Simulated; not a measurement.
**The valence band of HgSe as photoemission sees it**

Aim: the valence spectrum of HgSe from He I to hard X-rays, and which orbitals make each feature.

From the literature, measured:
- Spin–orbit splitting, Delta0, Gamma8-Gamma7 valence band splitting at k=0: 0.38 eV (literature experimental value). Quoted in “Electronic, vibrational and thermodynamic properties of beta-HgS (metacinnabar), HgSe and HgTe”, 2009, arxiv:0908.2634.

Calculated with an electronic-structure code; DFT, PBE, plane-wave PAW, default files, scalar-relativistic, in the first sound run; inputs show where later runs differ.

## 1. The structure

It takes space group F-43m (No. 216, cubic). Conventional cell: a = 6.078 Å, b = 6.078 Å, c = 6.078 Å, α = 90.00°, β = 90.00°, γ = 90.00°. Hg has 4 Se at 2.63 Å nearest. Nearest to Se lie 4 Hg at 2.63 Å. Farther neighbours and most contacts between anions are not listed.

## 2. Self-consistent run, DOS and bands

The base run gives the projected DOS, from which the spectra are built. The DOS is taken on a denser mesh than the density.

The input, input.yaml:

```yaml
crystal:
  lattice:
    - [0.0, 3.039, 3.039]
    - [3.039, 0.0, 3.039]
    - [3.039, 3.039, 0.0]
  atoms:
    - { symbol: Hg, position: [0.0, 0.0, 0.0] }
    - { symbol: Se, position: [0.75, 0.75, 0.75] }
kpoints:
  mp_grid: { grid: [8, 8, 8] }
  band_path:
    path:
      - [[0.0, 0.0, 0.0], [-0.5, -0.5, 0.0], [-0.375, -0.375, 0.25]]
      - [[-0.375, 0.0, 0.375], [0.0, 0.0, 0.0], [0.0, 0.0, 0.5], [-0.5, -0.25, 0.25], [-0.5, -0.5, 0.0]]
    npoints: 15
scf:
  occupations: { method: fermi_dirac, width: 0.02 }
  n_extra_bands: 8
hamiltonian:
  xc: pbe
  pseudopotentials: { kind: paw }
output:
  forces: true
  stress: true
  dos:
    projected: true
    de: 0.05
    e_range: [-30, 12]
    nscf_kmesh: { grid: [14, 14, 14] }
  fatbands: true
  write_density: true
  write_potential: true
  elf: true
  volumetric_format: npy
```

The run is started by

```console
dft run input.yaml --threads 2 --pin off --max-ram 4096MiB --backend cpu --events-out ev --progress --plain --runs-dir out
```

Numbers of over 12 decimals in the logs are rounded to 6 here.

Output:

```text
scf.n_extra_bands = 8 over 18 filled bands (N_el = 36.0): the run solves 26 bands
Engine: dft, aarch64-unknown-linux-gnu
Pseudopotentials: kind: paw
Pseudopotential: Hg, paw, valence charge 20, recommended cutoff 420 eV (normal), Hg.paw
Pseudopotential: Se, paw, valence charge 16, recommended cutoff 420 eV (normal), Se.paw
Functional definition: PBE
  parameter kappa = 0.804
  parameter beta = 0.066725
  exchange = pbe_x(kappa = kappa, mu = beta*pi^2/3)
  correlation = pbe_c(beta = beta)
Crystal: 2 atoms, lattice volume = 56.133 Å³
Basis set: ecut = 420 eV, 1067 PW (Γ), exchange–correlation on 60×60×60 points (8 copies of the dense FFT grid, shifted against one another)
Bands: 26, of which v1, the nominal top of the filled ones, is band 18 counted from 1 (17 counted from 0)
Symmetry: 24 space group operations
Space group: F-43m (ITA 216), of the structure as read, at distance tolerance 3.8e-5 Å
k-points: 29 of 512 (time reversal used)
Non-local potential: Hg, projectors of the file, l = 0: 3, l = 1: 2, l = 2: 2, l = 3: 1
Non-local potential: Se, projectors of the file, l = 0: 2, l = 1: 2, l = 2: 3, l = 3: 1
PAW form: soft (Blöchl's): semilocal exchange-correlation on the pseudo side does not see the compensation charge
PAW one-centre angular grid: Hg, 590 points (default); XC on 64 Gauss nodes
PAW one-centre angular grid: Se, 590 points (default); XC on 64 Gauss nodes
Initial density: superposition of atomic densities (neutral atoms: chi_scale 0, normalization atom), corrected by the library's trained network
Initial wavefunctions: pseudopotential atomic-orbital guess
Functional: x = pbe(κ = 0.804, μ = 0.219515), c = pbe(β = 0.066725)
SCF iter   1: F=—  HF=-19282.887453 eV  |F-HF|=—  |Δ(HF+E_count)|=         —  Δρ=1.24e-3  dr2=1.51e-3  ethr=1.77e-3  ⟨swp⟩=6.2  Hψ=3495  notcnv=0
preconditioner: auto → none  [insulator: Δε(μ)=0.614 eV  Ē_g=14.439 eV  σ=0.020 eV  W_gap=0.67  n_scr=14 (ndim 8)  ℏωp=21.0 eV  f_vac=0.193  D(μ)=0.13/eV (n_scr^D=0)  ε∞_Penn≈3.1]
SCF iter   2: F=—  HF=-19282.888229 eV  |F-HF|=—  |Δ(HF+E_count)|=   7.75e-4  Δρ=4.95e-4  dr2=1.41e-4  ethr=4.19e-6  ⟨swp⟩=2.0  Hψ=1383  notcnv=0  defer=96
SCF iter   3: F=—  HF=-19282.888282 eV  |F-HF|=—  |Δ(HF+E_count)|=   5.31e-5  Δρ=2.39e-4  dr2=3.13e-5  ethr=3.91e-7  ⟨swp⟩=2.1  Hψ=1059  notcnv=0  defer=96
SCF iter   4: F=—  HF=-19282.888329 eV  |F-HF|=—  |Δ(HF+E_count)|=   4.75e-5  Δρ=7.72e-5  dr2=3.28e-6  ethr=8.70e-8  ⟨swp⟩=2.0  Hψ=904  notcnv=0  defer=96
iter 5 did not close the SCF: its close was put off for the readings that it lacked (scf_convergence_deferred on its scf_iter line)
SCF iter   5: F=-19282.888337 eV  HF=-19282.888336 eV  |F-HF|=2.17e-7  |Δ(HF+E_count)|=   7.20e-6  Δρ=1.33e-5  dr2=7.77e-8  ethr=9.11e-9  ⟨swp⟩=2.0  Hψ=920  notcnv=0  defer=96
SCF iter   6: F=-19282.888337 eV  HF=-19282.888337 eV  |F-HF|=2.02e-8  |Δ(HF+E_count)|=   2.48e-7  Δρ=3.85e-6  dr2=5.46e-9  ethr=2.16e-10  ⟨swp⟩=9.8  Hψ=4966  notcnv=0
SCF 1 converged in 6 iterations: F = -19282.888337 eV  dr2 = 5.46e-9
  greatest PAW one-centre occupation: 1.000 electrons in one spin orbital (limit 2), on the Hg atom at site 0 (counted from 0), in its partial waves of l = 0
NSCF: frozen V_eff on 92 k-points
NSCF: frozen V_eff on 104 k-points
SCF converged after 6 iterations
Free energy (F): -19282.888337 eV
Harris-Foulkes:  -19282.888337 eV  (|F-HF|=2.02e-8)
Internal energy: -19282.888186 eV  (E = F + TS)
E sigma→0 (E₀):  -19282.888261 eV
Entropy (-TS):   -0.000151 eV (-0.076 meV/atom)
Fermi energy:    8.913894 eV
--- Per-component energies (eV) ---
  E_band       = -869.487423
  E_kinetic    = 722.436040
  E_local      = -5776.248595  (includes V_loc(G=0)·N_el)
  E_nonlocal   = -522.621982
  E_hartree    = 2644.575222
  E_xc         = -324.611074
  E_vxc        = -360.479065  (∫ρ·V_xc dr)
  E_paw        = -11855.651872  (= ΣΔE_a)
  E_vpaw       = -221.725598  (= ΣTr[D̂ρ^β])
  E_aug_tail   = 0.000345  (compensation charges beyond the density's cutoff)
  E_ewald      = -4170.766268
  E_smearing   = -0.000151  (= −TS)
  E_closure    = 0.000000  (closes the sum)
  Σ components = -19282.888337   (vs F -19282.888337, Δ=0.00e0)
--- Forces (eV/Å), atoms counted from 1 ---
  atom   1  Hg    -0.00000000    -0.00000000    -0.00000000
  atom   2  Se     0.00000000    -0.00000000     0.00000000
  max |Σ_I F_I| component: 2.08e-17 eV/Å
--- Stress (GPa, compression-positive) ---
        4.717013       0.000000      -0.000000
        0.000000       4.717013       0.000000
        0.000000       0.000000       4.717013
  P = ⅓ Tr σ = 4.7170 GPa (47.170 kbar)
--- Band table (eV; the first three rows and the last of 29) ---
  k-point 0: bands = [... 14 lower, 2.4679, 7.9699, 8.8999, 8.8999, 8.8999, 14.3974, 14.3974, 14.3974, ... 4 higher]
  k-point 1: bands = [... 14 lower, 2.4655, 7.0544, 8.7405, 8.7405, 9.5189, 14.0577, 14.6145, 14.6145, ... 4 higher]
  k-point 2: bands = [... 14 lower, 2.4709, 5.6480, 8.3844, 8.3844, 9.9766, 14.2649, 15.0017, 15.0017, ... 4 higher]
  k-point 28: bands = [... 14 lower, 3.0890, 3.5974, 6.1498, 6.4752, 12.5291, 14.0357, 14.9957, 16.3689, ... 4 higher]
```

Wall time 8.8 s (2 threads of Arm Neoverse V2, shared host); peak memory 0.36 GiB.

The column dr2 measures how far the density is from self-consistency, as an energy; F and HF (Harris–Foulkes) agree once it is small.

This step gave:

```yaml
free_energy: -19282.8883 eV
energy_at_zero_smearing: -19282.8883 eV
fermi_energy: 8.914 eV
symmetry_operations: 24
pressure: 4.717 GPa
zero_of_energy: Fermi level
share_of_occupied_states_in_no_projected_shell: 0.0118 of the occupied states in the window
dos_at_the_fermi_level: 0.0136 states/eV/cell
```

The electronic bands at the labelled points (eV, zero at the Fermi level; # counts the bands kept):

| point | #5 | #6 | #7 | #8 | #9 | #10 | #11 | #12 |
| --- | --- | --- | --- | --- | --- | --- | --- | --- |
| Γ | -6.46 | -0.95 | -0.03 | -0.03 | -0.03 | 5.47 | 5.47 | 5.47 |
| 0.53 of the way | -6.39 | -3.38 | -1.40 | -1.40 | 2.38 | 3.48 | 7.42 | 7.42 |
| X | -6.08 | -5.12 | -2.33 | -2.33 | 2.77 | 2.98 | 8.43 | 9.84 |
| 0.47 of the way | -6.02 | -5.17 | -2.56 | -2.24 | 2.85 | 3.39 | 8.22 | 9.24 |
| U | -5.92 | -5.28 | -2.92 | -1.91 | 2.92 | 4.46 | 7.93 | 8.20 |
| jump to K | -5.92 | -5.28 | -2.92 | -1.91 | 2.92 | 4.46 | 7.93 | 8.20 |
| 0.47 of the way | -6.40 | -3.79 | -1.86 | -0.66 | 2.05 | 5.29 | 5.91 | 6.35 |
| Γ | -6.46 | -0.95 | -0.03 | -0.03 | -0.03 | 5.47 | 5.47 | 5.47 |
| 0.47 of the way | -6.46 | -3.08 | -0.49 | -0.49 | 1.02 | 5.25 | 6.03 | 6.03 |
| L | -6.13 | -5.55 | -1.00 | -1.00 | 1.10 | 6.24 | 6.24 | 6.97 |
| 0.53 of the way | -6.05 | -5.28 | -2.48 | -1.60 | 2.76 | 5.23 | 6.24 | 7.91 |
| W | -5.84 | -5.33 | -2.77 | -2.45 | 3.60 | 5.11 | 6.07 | 7.44 |
| 0.47 of the way | -5.94 | -5.23 | -2.58 | -2.40 | 3.20 | 3.79 | 7.86 | 7.90 |
| X | -6.08 | -5.12 | -2.33 | -2.33 | 2.77 | 2.98 | 8.43 | 9.84 |

Of the projections kept (Hg s, Hg d, Se s, Se p, not projected), the largest for each band there; the rest of the weight can lie on other orbitals:

| point | #5 | #6 | #7 | #8 | #9 | #10 | #11 | #12 |
| --- | --- | --- | --- | --- | --- | --- | --- | --- |
| Γ | Hg d 1.00 | Hg s 0.74 | Se p 0.85 | Se p 0.85 | Se p 0.85 | not projected 0.99 | not projected 0.99 | not projected 0.99 |
| X | Hg d 0.92 | Hg s 0.41 | Se p 0.89 | Se p 0.89 | Hg s 0.42 | not projected 0.98 | not projected 0.86 | not projected 0.97 |
| U | Hg d 0.88 | Se p 0.43 | Se p 0.85 | Se p 0.87 | Hg s 0.36 | not projected 0.76 | not projected 0.96 | not projected 0.97 |
| K | Hg d 0.88 | Se p 0.43 | Se p 0.85 | Se p 0.87 | Hg s 0.36 | not projected 0.76 | not projected 0.96 | not projected 0.97 |
| Γ | Hg d 1.00 | Hg s 0.74 | Se p 0.85 | Se p 0.85 | Se p 0.85 | not projected 0.99 | not projected 0.99 | not projected 0.99 |
| L | Hg d 0.92 | Se p 0.64 | Se p 0.85 | Se p 0.85 | Hg s 0.52 | not projected 0.97 | not projected 0.97 | not projected 0.90 |

The DOS has structure finer than the step of the table below, so its rows give means over 1 eV, whole bins alone (the curve runs from -15.0 to 10.9 eV). Peaks (eV: height): total -13.0: 6.70, -7.0: 19.3, -6.5: 15.9, -5.2: 2.98; Hg 5d -7.0: 16.5, -6.5: 15.7; Se 4p -7.0: 2.44, -5.2: 1.27, -2.8: 1.63, -2.3: 1.73; Se 4s -13.0: 5.90; Hg 6s -13.0: 0.344, -7.0: 0.253, -5.2: 1.02, 2.8: 0.840.

* holds the states left over by the projection beside any projected weight of its own. DOS against E, zero at the Fermi level; means over each step; values in states/eV/cell:

| E (eV) | total | Hg 5d | Se 4p | Se 4s | Hg 6s | Hg 6p* |
| --- | --- | --- | --- | --- | --- | --- |
| -14 | 0.00881 | 4.0e-5 | 9.3e-6 | 0.00661 | 0.00213 | 0 |
| -13 | 1.99 | 0.113 | 0.00334 | 1.72 | 0.143 | 0.00157 |
| -12 | 0 | 0 | 0 | 0 | 0 | 0 |
| -11 | 0 | 0 | 0 | 0 | 0 | 0 |
| -10 | 0 | 0 | 0 | 0 | 0 | 0 |
| -9 | 0 | 0 | 0 | 0 | 0 | 0 |
| -8 | 0 | 0 | 0 | 0 | 0 | 0 |
| -7 | 6.31 | 5.54 | 0.656 | 0.00332 | 0.105 | 0.0111 |
| -6 | 3.69 | 3.47 | 0.0847 | 0.0463 | 0.0827 | 0.00699 |
| -5 | 1.27 | 0.255 | 0.532 | 0.0561 | 0.407 | 0.0151 |
| -4 | 0.459 | 0.105 | 0.176 | 0.0432 | 0.125 | 0.00942 |
| -3 | 0.806 | 0.0930 | 0.586 | 0.0267 | 0.0654 | 0.0356 |
| -2 | 1.88 | 0.194 | 1.54 | 0.0164 | 0.0475 | 0.0852 |
| -1 | 1.41 | 0.161 | 1.18 | 0.00392 | 0.0133 | 0.0584 |
| 0 | 0.177 | 0.0224 | 0.147 | 6.5e-4 | 0.00259 | 0.00449 |
| 1 | 0.230 | 0.00465 | 0.0925 | 0.0154 | 0.0996 | 0.0177 |
| 2 | 0.704 | 0.00706 | 0.275 | 0.0307 | 0.323 | 0.0673 |
| 3 | 1.15 | 0.00915 | 0.424 | 0.0152 | 0.462 | 0.240 |
| 4 | 0.511 | 0.00196 | 0.0328 | 0.00109 | 0.0215 | 0.454 |
| 5 | 1.16 | 0.00402 | 0.0595 | 8.6e-4 | 0.0265 | 1.07 |
| 6 | 1.76 | 0.00439 | 0.0523 | 6.9e-4 | 0.0172 | 1.68 |
| 7 | 1.35 | 0.00337 | 0.0372 | 5.5e-4 | 0.0156 | 1.30 |
| 8 | 0.995 | 0.00216 | 0.0203 | 2.5e-4 | 0.0130 | 0.959 |
| 9 | 1.39 | 0.00164 | 0.0195 | 5.6e-4 | 0.0116 | 1.36 |
| 10 | 1.00 | 8.4e-4 | 0.00689 | 6.2e-4 | 0.00327 | 0.993 |

This run's widths, added to any smearing of the DOS itself: Gaussian 0.35 eV, Lorentzian 0.2 eV plus 0.05 an eV of depth. The intensity by binding energy, zero at the Fermi level; values in % of the maximum within 13 eV:

| binding energy (eV) | 150 eV | 1486.7 eV | 5950 eV |
| --- | --- | --- | --- |
| -1.0 | 0.657 | 0.423 | 0.403 |
| -0.5 | 0.984 | 0.590 | 0.550 |
| 0.0 | 2.72 | 1.41 | 1.24 |
| 0.5 | 8.70 | 4.15 | 3.55 |
| 1.0 | 17.0 | 7.88 | 6.67 |
| 1.5 | 20.8 | 9.56 | 8.13 |
| 2.0 | 21.2 | 9.74 | 8.35 |
| 2.5 | 17.8 | 8.32 | 7.28 |
| 3.0 | 9.79 | 5.08 | 4.74 |
| 3.5 | 6.25 | 3.95 | 4.04 |
| 4.0 | 7.70 | 5.21 | 5.41 |
| 4.5 | 11.0 | 7.71 | 8.03 |
| 5.0 | 16.9 | 12.1 | 12.5 |
| 5.5 | 18.9 | 16.3 | 16.6 |
| 6.0 | 47.2 | 46.5 | 46.8 |
| 6.5 | 97.9 | 98.2 | 98.3 |
| 7.0 | 88.2 | 86.5 | 86.2 |
| 7.5 | 29.2 | 28.4 | 28.3 |
| 8.0 | 9.53 | 9.17 | 9.18 |
| 8.5 | 4.83 | 4.55 | 4.58 |
| 9.0 | 3.06 | 2.78 | 2.82 |
| 9.5 | 2.24 | 1.93 | 1.99 |
| 10.0 | 1.86 | 1.47 | 1.55 |
| 10.5 | 1.76 | 1.23 | 1.35 |
| 11.0 | 1.96 | 1.17 | 1.35 |
| 11.5 | 2.66 | 1.32 | 1.64 |
| 12.0 | 4.82 | 2.01 | 2.68 |
| 12.5 | 12.3 | 4.60 | 6.45 |
| 13.0 | 22.9 | 8.26 | 11.8 |
| 13.5 | 12.9 | 4.68 | 6.70 |
| 14.0 | 4.92 | 1.88 | 2.62 |
| 14.5 | 2.38 | 0.977 | 1.32 |

Maxima picked by a test of local sharpness, so broad peaks and shoulders can be missing; peaks within 0.45 eV of a curve's cut are left out. Valence peaks, by row:

| photon energy (eV) | binding energy (eV) | height (% of the maximum within 13 eV) | main shell | its share (%) |
| --- | --- | --- | --- | --- |
| 150 | 13 | 23.08 | Se 4s | 91.62 |
| 150 | 6.6 | 100 | Hg 5d | 94.22 |
| 150 | 1.9 | 21.35 | Se 4p | 80.15 |
| 1487 | 13 | 8.317 | Se 4s | 78.49 |
| 1487 | 6.6 | 100 | Hg 5d | 97.99 |
| 5950 | 13 | 11.89 | Se 4s | 83.21 |
| 5950 | 6.6 | 100 | Hg 5d | 98.09 |

Shapes are the site's partial DOS without matrix elements, which overweights lines from ligand s bands. Table of intensity by emission energy less the core level's binding energy, zero at the Fermi level; read off at these points; values in % of the unpolarised maximum:

| emission energy less the core level's binding energy (eV) | Se K-beta valence | Se L3-N1 |
| --- | --- | --- |
| -14.50 | 2.23 | 25.5 |
| -14.00 | 2.48 | 44.6 |
| -13.50 | 2.77 | 77.5 |
| -13.00 | 3.10 | 99.7 |
| -12.50 | 3.48 | 75.4 |
| -12.00 | 3.94 | 42.8 |
| -11.50 | 4.53 | 24.6 |
| -11.00 | 5.28 | 15.4 |
| -10.50 | 6.27 | 10.5 |
| -10.00 | 7.60 | 7.59 |
| -9.50 | 9.45 | 5.79 |
| -9.00 | 12.1 | 4.64 |
| -8.50 | 16.0 | 3.92 |
| -8.00 | 21.6 | 3.52 |
| -7.50 | 28.7 | 3.50 |
| -7.00 | 34.8 | 4.04 |
| -6.50 | 37.6 | 5.40 |
| -6.00 | 39.1 | 6.52 |
| -5.50 | 41.8 | 6.68 |
| -5.00 | 44.9 | 7.34 |
| -4.50 | 47.5 | 7.20 |
| -4.00 | 51.7 | 6.45 |
| -3.50 | 60.4 | 5.54 |
| -3.00 | 74.5 | 4.67 |
| -2.50 | 89.8 | 3.90 |
| -2.00 | 99.1 | 3.13 |
| -1.78 | 100.0 | 2.78 |
| -1.50 | 97.9 | 2.34 |
| -1.00 | 86.0 | 1.64 |
| -0.50 | 67.4 | 1.16 |
| 0.00 | 48.6 | 0.880 |
| 0.50 | 34.0 | 0.716 |
| 1.00 | 24.2 | 0.611 |

Sums over each group's atoms; left-over states aren't shared out by site. Site centres, by row:

| group | element | shell | occupied states | centre of occupied part (eV) | centre up to the window's top (eV) |
| --- | --- | --- | --- | --- | --- |
| Hg1 | Hg | 6s | 0.9915 | -6.061 | -1.611 |
| Hg1 | Hg | 5d | 9.951 | -6.431 | -6.388 |
| Se2 | Se | 4s | 1.928 | -12.15 | -11.67 |
| Se2 | Se | 4p | 4.896 | -2.968 | -1.89 |

Window up to 10.9 eV. Shell moments, by row:

| element | shell | occupied states an atom | centre of occupied part (eV) | rms width of occupied part (eV) | centre up to the window's top (eV) | rms width up to the window's top (eV) |
| --- | --- | --- | --- | --- | --- | --- |
| Hg | 6s | 0.9915 | -6.061 | 3.176 | -1.611 | 5.081 |
| Hg | 6p* | 0.2278 | -2.58 | 1.836 | 6.994 | 2.596 |
| Hg | 5d | 9.951 | -6.431 | 1.339 | -6.388 | 1.504 |
| Se | 4s | 1.928 | -12.15 | 2.624 | -11.67 | 3.672 |
| Se | 4p | 4.896 | -2.968 | 2.073 | -1.89 | 3.114 |

Shapes are the site's partial DOS without matrix elements, which overweights lines from ligand s bands. Emission peaks, by row:

| line | energy (eV) | height (%) |
| --- | --- | --- |
| Se K-beta valence | -1.8 | 100 |
| Se L3-N1 | -13 | 100 |

Table of broadened DOS, unweighted empty DOS by E, zero at the Fermi level; read off at these points:

E (eV), broadened DOS, unweighted empty DOS (states/eV/cell) and a bar:
```
   -0.500       0.00 
   -0.250       0.00 
    0.000       0.01 
    0.250       0.02 
    0.500       0.04 #
    0.750       0.09 #
    1.000       0.20 ###
    1.250       0.37 #####
    1.500       0.52 #######
    1.750       0.61 ########
    2.000       0.70 #########
    2.250       0.81 ###########
    2.500       1.04 #############
    2.750       1.35 #################
    2.875       1.41 ##################
    3.000       1.32 #################
    3.250       0.90 ############
    3.500       0.58 #######
    3.750       0.46 ######
    4.000       0.50 ######
    4.250       0.60 ########
    4.500       0.77 ##########
    4.750       1.04 ##############
    5.000       1.29 #################
    5.075       1.32 #################
    5.250       1.23 ################
    5.500       1.00 #############
    5.750       1.15 ###############
    6.000       1.83 ########################
    6.250       2.32 ##############################
    6.500       2.11 ###########################
    6.750       1.65 #####################
    7.000       1.35 ##################
    7.250       1.12 ##############
    7.500       0.99 #############
    7.750       1.05 ##############
    8.000       1.11 ##############
    8.250       0.94 ############
    8.500       0.73 #########
    8.750       0.80 ##########
    9.000       1.31 #################
    9.250       1.95 #########################
    9.375       2.11 ###########################
    9.500       2.04 ##########################
    9.750       1.47 ###################
   10.000       0.84 ###########
   10.250       0.61 ########
```

ELF in the ac plane of a cell with a along [110], b along [-110] and c along [001] of the cube at fractional y = 0.000, with atoms of Hg and Se within 0.2 Å of it. It is the smooth field of the valence electrons, not physical close to the nuclei.

Values, 9 rows by 16 columns, each cell a mean:
```
0.54 0.43 0.26 0.13 0.12 0.21 0.38 0.51 0.54 0.43 0.26 0.13 0.12 0.21 0.38 0.51
0.30 0.27 0.16 0.04 0.02 0.11 0.24 0.30 0.30 0.27 0.16 0.04 0.02 0.11 0.24 0.30
0.10 0.07 0.03 0.01 0.01 0.02 0.06 0.10 0.10 0.07 0.03 0.01 0.01 0.02 0.06 0.10
0.02 0.01 0.02 0.05 0.06 0.03 0.01 0.02 0.02 0.01 0.02 0.05 0.06 0.03 0.01 0.02
0.01 0.06 0.24 0.41 0.44 0.30 0.10 0.01 0.01 0.06 0.24 0.41 0.44 0.30 0.10 0.01
0.04 0.29 0.64 0.73 0.72 0.69 0.42 0.08 0.04 0.29 0.64 0.73 0.72 0.69 0.42 0.08
0.16 0.41 0.74 0.47 0.34 0.73 0.55 0.19 0.16 0.41 0.74 0.47 0.34 0.73 0.55 0.19
0.36 0.30 0.62 0.71 0.66 0.71 0.36 0.33 0.36 0.30 0.62 0.71 0.66 0.71 0.36 0.33
0.60 0.41 0.30 0.52 0.56 0.36 0.34 0.55 0.60 0.41 0.30 0.52 0.56 0.36 0.34 0.55
```
Columns run along a (8.6 Å), rows up along c (6.1 Å), edges of the conventional cell, whose origin can differ from the input's. Atoms in or near the plane, at fractional coordinates: Hg at (0.50, 0.00), Hg at (0.00, 0.00), Se at (0.75, 0.25), Se at (0.25, 0.25).

Valence density in the ac plane of a cell with a along [110], b along [-110] and c along [001] of the cube at fractional y = 0.000, with atoms of Hg and Se within 0.2 Å of it. It is the smooth field of the valence electrons, not physical close to the nuclei.

Values in e/Å³, 9 rows by 16 columns, each cell a mean:
```
 9  2  0  0  0  0  1  7  9  2  0  0  0  0  1  7
 1  0  0  0  0  0  0  1  1  0  0  0  0  0  0  1
 0  0  0  0  0  0  0  0  0  0  0  0  0  0  0  0
 0  0  0  0  0  0  0  0  0  0  0  0  0  0  0  0
 0  0  0  0  0  0  0  0  0  0  0  0  0  0  0  0
 0  0  0  1  2  0  0  0  0  0  0  1  2  0  0  0
 0  0  1 13 22  2  0  0  0  0  1 13 22  2  0  0
 2  1  1  3  5  1  0  1  2  1  1  3  5  1  0  1
11  3  0  0  0  0  2  9 11  3  0  0  0  0  2  9
```
Columns run along a (8.6 Å), rows up along c (6.1 Å), edges of the conventional cell, whose origin can differ from the input's. Atoms in or near the plane, at fractional coordinates: Hg at (0.50, 0.00), Hg at (0.00, 0.00), Se at (0.75, 0.25), Se at (0.25, 0.25).

(Continued in part 2 of 2.)

[Logs are printed without paths, hosts, clocks, repeated set-up lines and the standing remarks that a program may print on its own settings, such as how far it seeks lower states.]

[Hosts, paths, dates, database ids (printed as entryN), source tags and the programs' standing remarks are cut or masked in the printed files.]

[Maps of the electrostatic potential energy from the program leave out the sawtooth potential of an applied field or a dipole correction, so their vacuum need not be flat; work functions include it.]

[Peak lists hold at most the 14 tallest peaks of each spectrum; further lines can be left out.]
